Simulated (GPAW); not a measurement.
Two runs on CuI (Marshite).

The database entry behind the starting cell differs from later determinations by our own check (about 0.15 % long (mineral sample)), so it need not match the best structure at ambient conditions.

```cif
data_structure
_symmetry_space_group_name_H-M 'P 1'
_symmetry_Int_Tables_number 1
_cell_length_a 4.2872
_cell_length_b 4.2872
_cell_length_c 4.2872
_cell_angle_alpha 60.000
_cell_angle_beta 60.000
_cell_angle_gamma 60.000
_cell_volume 55.72
loop_
_atom_site_label
_atom_site_type_symbol
_atom_site_fract_x
_atom_site_fract_y
_atom_site_fract_z
_atom_site_occupancy
Cu1 Cu 0.25000 0.25000 0.25000 1
I2 I 0.00000 0.00000 0.00000 1
```

The cell and positions come from the Crystallography Open Database and are kept as given unless a step says otherwise. Spin-orbit coupling is left out unless a run names it.

The first (GPAW, G0W0 on PBE, PAW, 4×4×4 mesh, 232 bands, screening to 150 eV, Godby-Needs plasmon pole) moved the gap on the mesh from 1.14 eV to 2.03 eV.

Question: What gap does the second give (GPAW, G0W0 on PBE, PAW, 4×4×4 mesh, 232 bands, screening to 150 eV, multipole)?

2.05 eV, that is +0.02 eV from the first. These two treatments agree here; that need not hold for other pole counts or grids.

These stock PAW sets were not made for GW; the filled d or f shell of I lies in the frozen core, which bears on start and correction.

In the G0W0 run levels were corrected at 1 k point alone, so a gap called «on the mesh» is the least over those, and an edge elsewhere would be missed.

Measured cost of this study's runs, whether or not they are used above (GPAW, PBE, CuI, 2 atoms, k-mesh 4×4×4, cutoff 600 eV), all on 4 MPI ranks of Intel Xeon Platinum 8488C (Sapphire Rapids), shared host:

| run | bands | screening cutoff | frequencies | wall time |
| --- | --- | --- | --- | --- |
| states at fixed density | 242 | – | – | 11 s |
| G0W0 | 232 | 150 eV | plasmon pole | 56 s |
| G0W0 | 232 | 150 eV | – | 2 min |

Each time is that of one step. Some steps read the files of earlier runs, which need not all be listed here.

[Paths, hosts, dates, memory and timing lines, banners, echoed tables and standing remarks are left out of the program output.]

[Logs are printed without paths, hosts, clocks, repeated set-up lines and the standing remarks that a program may print on its own settings, such as how far it seeks lower states.]

[Runs of the session that timed out or met a known fault of the program may be left out.]

[Hosts, paths, dates, database ids (printed as entryN), source tags and the programs' standing remarks are cut or masked in the printed files.]
